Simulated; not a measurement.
# MgO: doping and the phonons, part 2 of 3

Wanted: phonon shifts of MgO against carrier density. The cell was relaxed beforehand at this level; its volume lies 0.5 % over that of the starting entry.

DFT PBEsol, scalar-relativistic, plane waves, PAW.

So far. Step 2 (Tight relaxation): Little changed from the start: no atom moved by 0.005 Å and no cell edge by 0.1 %. The relaxed cell has a = 3.303, c = 5.022 Å (conventional setting).

## Step 5: Ground state, charge -0.24 e/cell

Contents of input.yaml:

```yaml
crystal:
  lattice:
    - [3.3026049124, -2.882e-07, 0.0]
    - [-1.6513022066, 2.8601398969, 0.0]
    - [0.0, 0.0, 5.0215876258]
  atoms:
    - { symbol: Mg, position: [0.3333333333, 0.6666666667, 0.0037979953] }
    - { symbol: Mg, position: [0.6666666667, 0.3333333333, 0.5037979953] }
    - { symbol: O, position: [0.3333333333, 0.6666666667, 0.4008020047] }
    - { symbol: O, position: [0.6666666667, 0.3333333333, 0.9008020047] }
total_charge: -0.24
kpoints:
  mp_grid: { grid: [12, 12, 8] }
hamiltonian:
  xc: pbesol
scf:
  occupations: { method: fermi_dirac, width: 0.1 }
  n_extra_bands: 10
output:
  forces: true
  stress: true
  eigenvalues: true
  populations: true
```

The run is started by

```bash
$ dft run input.yaml --threads 4 --pin off --max-ram 8192MiB --backend cpu --events-out ev --progress --plain --runs-dir out
```

Numbers of over 12 decimals in the logs are rounded to 6 here.

The log of the run:

```text
[...]
Crystal: 4 atoms, lattice volume = 47.433 Å³
Basis set: ecut = 420 eV, 929 PW (Γ), exchange–correlation on 48×48×72 points (8 copies of the dense FFT grid, shifted against one another)
Bands: 27, of which v1, the nominal top of the filled ones, is band 16 counted from 1 (15 counted from 0)
Symmetry: 12 space group operations
[...]
k-points: 95 of 1152 (time reversal used)
[...]
k-point 2: bands = [... 12 lower, 4.1525, 4.1525, 4.3835, 4.3835, 8.9520, 12.1554, 15.8560, 18.8067, ... 7 higher]
  k-point 94: bands = [... 12 lower, 2.6951, 2.6951, 4.4561, 4.4561, 13.0104, 13.0104, 14.4992, 14.4992, ... 7 higher]
--- Löwdin populations: 4 sites ---
  site symbol       q [e]
     0     Mg      8.5526
     1     Mg      8.5526
     2      O      7.4151
     3      O      7.4151
  spilling = 0.009450 (of n_electrons = 32.240000)
[key lines of the parts left out:]
SCF converged after 8 iterations
Free energy (F): -4949.008231 eV
Fermi energy:    10.042737 eV
P = ⅓ Tr σ = 0.4528 GPa (4.528 kbar)
```

Wall time 5.1 s (4 threads of Arm Neoverse N1, shared host); peak memory 0.42 GiB.

## Step 6: Phonons, charge -0.24 e/cell

input.yaml, as its differences from that of step 5:

```diff
@@ -19,5 +19,4 @@
 output:
-  forces: true
-  stress: true
   eigenvalues: true
-  populations: true
+phonons:
+  method: dfpt
```

The log of the run:

```text
[...]
Crystal: 4 atoms, lattice volume = 47.433 Å³
Basis set: ecut = 420 eV, 929 PW (Γ), exchange–correlation on 48×48×72 points (8 copies of the dense FFT grid, shifted against one another)
Bands: 27, of which v1, the nominal top of the filled ones, is band 16 counted from 1 (15 counted from 0)
Symmetry: 12 space group operations
k-points: 320 of 1152 (irreducible under 2 space group operations, time reversal used)
[...]
k-point 1: bands = [... 12 lower, 4.1181, 4.4204, 4.4204, 4.5865, 8.3106, 12.7941, 15.1676, 18.7572, ... 7 higher]
  k-point 2: bands = [... 12 lower, 4.1525, 4.1525, 4.3835, 4.3835, 8.9520, 12.1554, 15.8560, 18.8067, ... 7 higher]
  k-point 319: bands = [... 12 lower, 3.2023, 3.2023, 4.3732, 4.3732, 12.4551, 12.4551, 15.0831, 15.0831, ... 7 higher]
[...]
ASR residual: 5.460e-5 → 0.000e0 eV/Å²; symmetrization residual: 2.037e-5 eV/Å²
  ASR residual per site (eV/Å²): 3.01e-5 3.01e-5 5.46e-5 5.46e-5
[...]
[key lines of the parts left out:]
SCF converged after 11 iterations
Free energy (F): -4949.008231 eV
Fermi energy:    10.042729 eV
```

It took 73 s on 4 threads; peak memory 1.1 GiB; 4.6 min of CPU time.

## Step 7: Ground state, charge -0.08 e/cell

input.yaml, as its differences from that of step 6:

```diff
@@ -10,3 +10,3 @@
     - { symbol: O, position: [0.6666666667, 0.3333333333, 0.9008020047] }
-total_charge: -0.24
+total_charge: -0.08
 kpoints:
@@ -19,4 +19,5 @@
 output:
+  forces: true
+  stress: true
   eigenvalues: true
-phonons:
-  method: dfpt
+  populations: true
```

The log of the run:

```text
[...]
Crystal: 4 atoms, lattice volume = 47.433 Å³
Basis set: ecut = 420 eV, 929 PW (Γ), exchange–correlation on 48×48×72 points (8 copies of the dense FFT grid, shifted against one another)
Bands: 27, of which v1, the nominal top of the filled ones, is band 16 counted from 1 (15 counted from 0)
Symmetry: 12 space group operations
[...]
k-points: 95 of 1152 (time reversal used)
[...]
k-point 2: bands = [... 12 lower, 4.1725, 4.1725, 4.4019, 4.4019, 9.0564, 12.2573, 15.9631, 18.9146, ... 7 higher]
  k-point 94: bands = [... 12 lower, 2.7389, 2.7389, 4.4756, 4.4756, 13.1312, 13.1312, 14.6025, 14.6025, ... 7 higher]
--- Löwdin populations: 4 sites ---
  site symbol       q [e]
     0     Mg      8.5002
     1     Mg      8.5002
     2      O      7.3945
     3      O      7.3945
  spilling = 0.009057 (of n_electrons = 32.080000)
[key lines of the parts left out:]
SCF converged after 7 iterations
Free energy (F): -4950.564864 eV
Fermi energy:    9.294492 eV
P = ⅓ Tr σ = 0.1031 GPa (1.031 kbar)
```

It took 5.2 s on 4 threads; peak memory 0.42 GiB; 20 s of CPU time.

## Step 8: Phonons, charge -0.08 e/cell

input.yaml, as its differences from that of step 7:

```diff
@@ -19,5 +19,4 @@
 output:
-  forces: true
-  stress: true
   eigenvalues: true
-  populations: true
+phonons:
+  method: dfpt
```

The log of the run:

```text
[...]
Crystal: 4 atoms, lattice volume = 47.433 Å³
Basis set: ecut = 420 eV, 929 PW (Γ), exchange–correlation on 48×48×72 points (8 copies of the dense FFT grid, shifted against one another)
Bands: 27, of which v1, the nominal top of the filled ones, is band 16 counted from 1 (15 counted from 0)
Symmetry: 12 space group operations
k-points: 320 of 1152 (irreducible under 2 space group operations, time reversal used)
[...]
k-point 1: bands = [... 12 lower, 4.1383, 4.4385, 4.4385, 4.6105, 8.4229, 12.8992, 15.2714, 18.8658, ... 7 higher]
  k-point 2: bands = [... 12 lower, 4.1724, 4.1724, 4.4018, 4.4018, 9.0564, 12.2573, 15.9631, 18.9146, ... 7 higher]
  k-point 319: bands = [... 12 lower, 3.2373, 3.2373, 4.3937, 4.3937, 12.5713, 12.5713, 15.1869, 15.1869, ... 7 higher]
[...]
ASR residual: 3.392e-5 → 0.000e0 eV/Å²; symmetrization residual: 2.001e-5 eV/Å²
  ASR residual per site (eV/Å²): 2.26e-5 2.26e-5 3.39e-5 3.39e-5
[...]
[key lines of the parts left out:]
SCF converged after 10 iterations
Free energy (F): -4950.564864 eV
Fermi energy:    9.294480 eV
```

The job ended after 71 s (4 threads; peak memory 1.1 GiB).

## Step 9: Ground state, charge 0 e/cell

input.yaml, as its differences from that of step 8:

```diff
@@ -10,3 +10,2 @@
     - { symbol: O, position: [0.6666666667, 0.3333333333, 0.9008020047] }
-total_charge: -0.08
 kpoints:
@@ -19,4 +18,5 @@
 output:
+  forces: true
+  stress: true
   eigenvalues: true
-phonons:
-  method: dfpt
+  populations: true
```

The log of the run:

```text
[...]
Crystal: 4 atoms, lattice volume = 47.433 Å³
Basis set: ecut = 420 eV, 929 PW (Γ), exchange–correlation on 48×48×72 points (8 copies of the dense FFT grid, shifted against one another)
Bands: 26, of which v1, the nominal top of the filled ones, is band 16 counted from 1 (15 counted from 0)
Symmetry: 12 space group operations
[...]
k-points: 95 of 1152 (time reversal used)
[...]
k-point 2: bands = [... 12 lower, 4.1900, 4.1900, 4.4188, 4.4188, 9.1185, 12.3172, 16.0255, 18.9732, ... 6 higher]
  k-point 94: bands = [... 12 lower, 2.7679, 2.7679, 4.4929, 4.4929, 13.2042, 13.2042, 14.6599, 14.6599, ... 6 higher]
--- Löwdin populations: 4 sites ---
  site symbol       q [e]
     0     Mg      8.4731
     1     Mg      8.4731
     2      O      7.3843
     3      O      7.3843
  spilling = 0.008913 (of n_electrons = 32.000000)
[key lines of the parts left out:]
SCF converged after 6 iterations
Free energy (F): -4951.278343 eV
Fermi energy:    6.719353 eV
P = ⅓ Tr σ = 0.0002 GPa (0.002 kbar)
```

Run time: 4.7 s. Hardware: 4 threads; peak memory 0.42 GiB.

At this level the gap is 3.36 eV on the k-mesh of the self-consistent run, which can miss the band edges.

## Step 10: Phonons, charge 0 e/cell

input.yaml, as its differences from that of step 9:

```diff
@@ -18,5 +18,4 @@
 output:
-  forces: true
-  stress: true
   eigenvalues: true
-  populations: true
+phonons:
+  method: dfpt
```

The log of the run:

```text
[...]
Crystal: 4 atoms, lattice volume = 47.433 Å³
Basis set: ecut = 420 eV, 929 PW (Γ), exchange–correlation on 48×48×72 points (8 copies of the dense FFT grid, shifted against one another)
Bands: 26, of which v1, the nominal top of the filled ones, is band 16 counted from 1 (15 counted from 0)
Symmetry: 12 space group operations
k-points: 320 of 1152 (irreducible under 2 space group operations, time reversal used)
[...]
k-point 1: bands = [... 12 lower, 4.1560, 4.4554, 4.4554, 4.6302, 8.4887, 12.9593, 15.3338, 18.9249, ... 6 higher]
  k-point 2: bands = [... 12 lower, 4.1900, 4.1900, 4.4188, 4.4188, 9.1185, 12.3171, 16.0255, 18.9732, ... 6 higher]
  k-point 319: bands = [... 12 lower, 3.2620, 3.2620, 4.4116, 4.4116, 12.6404, 12.6404, 15.2459, 15.2459, ... 6 higher]
[...]
ASR residual: 1.698e-4 → 0.000e0 eV/Å²; symmetrization residual: 2.005e-5 eV/Å²
  ASR residual per site (eV/Å²): 5.30e-5 5.30e-5 1.70e-4 1.70e-4
[...]
[key lines of the parts left out:]
SCF converged after 8 iterations
Free energy (F): -4951.278343 eV
Fermi energy:    6.719326 eV
```

Wall time 63 s (4 threads); peak memory 1.1 GiB; 4 min of CPU time.

## Step 11: Ground state, charge 0.08 e/cell

input.yaml, as its differences from that of step 10:

```diff
@@ -10,2 +10,3 @@
     - { symbol: O, position: [0.6666666667, 0.3333333333, 0.9008020047] }
+total_charge: 0.08
 kpoints:
@@ -18,4 +19,5 @@
 output:
+  forces: true
+  stress: true
   eigenvalues: true
-phonons:
-  method: dfpt
+  populations: true
```

The log of the run:

```text
[...]
Crystal: 4 atoms, lattice volume = 47.433 Å³
Basis set: ecut = 420 eV, 929 PW (Γ), exchange–correlation on 48×48×72 points (8 copies of the dense FFT grid, shifted against one another)
Bands: 26, of which v1, the nominal top of the filled ones, is band 16 counted from 1 (15 counted from 0)
Symmetry: 12 space group operations
[...]
k-points: 95 of 1152 (time reversal used)
[...]
k-point 2: bands = [... 12 lower, 4.1449, 4.1449, 4.3720, 4.3720, 9.1340, 12.3338, 16.0447, 19.0148, ... 6 higher]
  k-point 94: bands = [... 12 lower, 2.7459, 2.7459, 4.4319, 4.4319, 13.2328, 13.2328, 14.6823, 14.6823, ... 6 higher]
--- Löwdin populations: 4 sites ---
  site symbol       q [e]
     0     Mg      8.4669
     1     Mg      8.4669
     2      O      7.3559
     3      O      7.3559
  spilling = 0.008593 (of n_electrons = 31.920000)
[key lines of the parts left out:]
SCF converged after 6 iterations
Free energy (F): -4951.671857 eV
Fermi energy:    4.778300 eV
P = ⅓ Tr σ = 1.4497 GPa (14.497 kbar)
```

The job ended after 4.7 s (4 threads; peak memory 0.42 GiB; 18 s of CPU time).

## Step 12: Phonons, charge 0.08 e/cell

input.yaml, as its differences from that of step 11:

```diff
@@ -19,5 +19,4 @@
 output:
-  forces: true
-  stress: true
   eigenvalues: true
-  populations: true
+phonons:
+  method: dfpt
```

The log of the run:

```text
[...]
Crystal: 4 atoms, lattice volume = 47.433 Å³
Basis set: ecut = 420 eV, 929 PW (Γ), exchange–correlation on 48×48×72 points (8 copies of the dense FFT grid, shifted against one another)
Bands: 26, of which v1, the nominal top of the filled ones, is band 16 counted from 1 (15 counted from 0)
Symmetry: 12 space group operations
k-points: 320 of 1152 (irreducible under 2 space group operations, time reversal used)
[...]
k-point 1: bands = [... 12 lower, 4.1111, 4.4083, 4.4083, 4.5635, 8.5125, 12.9843, 15.3434, 18.9668, ... 6 higher]
  k-point 2: bands = [... 12 lower, 4.1449, 4.1449, 4.3719, 4.3719, 9.1340, 12.3338, 16.0447, 19.0148, ... 6 higher]
  k-point 319: bands = [... 12 lower, 3.2295, 3.2295, 4.3528, 4.3528, 12.6665, 12.6665, 15.2673, 15.2673, ... 6 higher]
[...]
ASR residual: 5.796e-5 → 0.000e0 eV/Å²; symmetrization residual: 1.980e-5 eV/Å²
  ASR residual per site (eV/Å²): 5.80e-5 5.80e-5 3.40e-5 3.40e-5
[...]
[key lines of the parts left out:]
SCF converged after 8 iterations
Free energy (F): -4951.671857 eV
Fermi energy:    4.778276 eV
```

Elapsed: 65 s, on 4 threads; peak memory 1.1 GiB; 4.1 min of CPU time.

## Step 13: Ground state, charge 0.24 e/cell

input.yaml, as its differences from that of step 12:

```diff
@@ -10,3 +10,3 @@
     - { symbol: O, position: [0.6666666667, 0.3333333333, 0.9008020047] }
-total_charge: 0.08
+total_charge: 0.24
 kpoints:
@@ -19,4 +19,5 @@
 output:
+  forces: true
+  stress: true
   eigenvalues: true
-phonons:
-  method: dfpt
+  populations: true
```

The log of the run:

```text
[...]
Crystal: 4 atoms, lattice volume = 47.433 Å³
Basis set: ecut = 420 eV, 929 PW (Γ), exchange–correlation on 48×48×72 points (8 copies of the dense FFT grid, shifted against one another)
Bands: 26, of which v1, the nominal top of the filled ones, is band 16 counted from 1 (15 counted from 0)
Symmetry: 12 space group operations
[...]
k-points: 95 of 1152 (time reversal used)
[...]
k-point 2: bands = [... 12 lower, 4.0494, 4.0494, 4.2729, 4.2729, 9.1681, 12.3686, 16.0868, 19.0969, ... 6 higher]
  k-point 94: bands = [... 12 lower, 2.6961, 2.6961, 4.3133, 4.3133, 13.2902, 13.2902, 14.7297, 14.7297, ... 6 higher]
--- Löwdin populations: 4 sites ---
  site symbol       q [e]
     0     Mg      8.4547
     1     Mg      8.4547
     2      O      7.2988
     3      O      7.2988
  spilling = 0.007971 (of n_electrons = 31.760000)
[key lines of the parts left out:]
SCF converged after 6 iterations
Free energy (F): -4952.414280 eV
Fermi energy:    4.524965 eV
P = ⅓ Tr σ = 4.3941 GPa (43.941 kbar)
```

The job ended after 4.8 s (4 threads; peak memory 0.42 GiB).

[end of part 2 of 3]

[Launcher and loader lines and one remark on files are left out of these logs.]

[Logs are printed without paths, hosts, clocks, repeated set-up lines and the standing remarks that a program may print on its own settings, such as how far it seeks lower states.]

[Hosts, paths, dates, database ids (printed as entryN), source tags and the programs' standing remarks are cut or masked in the printed files.]
